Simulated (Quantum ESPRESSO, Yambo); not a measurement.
A convergence test on GaP (F-43m).

Symmetry: F-43m, No. 216, cubic system. The conventional cell has a = 5.450 Å, b = 5.450 Å, c = 5.450 Å, α = 90.00°, β = 90.00°, γ = 90.00°. Nearest to Ga lie 4 P at 2.36 Å. Nearest to P lie 4 Ga at 2.36 Å. Farther neighbours are not listed.

```
Ga P
1.0
     0.00000    2.72525    2.72525
     2.72525    0.00000    2.72525
     2.72525    2.72525    0.00000
Ga P
1 1
Direct
  0.00000 0.00000 0.00000
  0.25000 0.25000 0.25000
```

The cell and positions come from the Crystallography Open Database and are kept as given unless a step says otherwise.

Program: Yambo 5.3.0; PBE start, 4×4×4 mesh, Godby-Needs plasmon pole.

```csv
bands,screening cutoff (eV),gap on the mesh (eV)
133,210.9,2.280
490,210.9,2.334
133,353.7,2.285
```

If the two steps added up, what gap would 490 bands at 353.7 eV give? Do they add up?

From the first row, the second adds +0.054 eV and the third +0.005 eV, so the sum predicts 2.280 +0.054 +0.005 = 2.339 eV. The run gave 2.350 eV, +0.011 eV from that. The steps nearly add up here.

Limits: not at the basis limit; no spin-orbit coupling; coarse k mesh.

Measured cost of this study's runs, whether or not they are used above (PBE, GaP, 2 atoms, cutoff 104 Ry), all on 4 MPI ranks of Arm Neoverse V1, shared host:

| program | run | k-mesh | bands | wall time |
| --- | --- | --- | --- | --- |
| Quantum ESPRESSO's pw.x | SCF | 6×6×6 | – | 7.3 s |
| Quantum ESPRESSO's pw.x | states at fixed density | 4×4×4 | 490 | 83 s |

Each time is that of one step. Some steps read the files of earlier runs, which need not all be listed here.

[Paths, hosts, dates, memory and timing lines, banners, echoed tables and standing remarks are left out of the program output.]

[Logs are printed without paths, hosts, clocks, repeated set-up lines and the standing remarks that a program may print on its own settings, such as how far it seeks lower states.]

[Runs of the session that timed out or met a known fault of the program may be left out.]

[Hosts, paths, dates, database ids (printed as entryN), source tags and the programs' standing remarks are cut or masked in the printed files.]

[This study's Quantum ESPRESSO runs used version 7.5.]
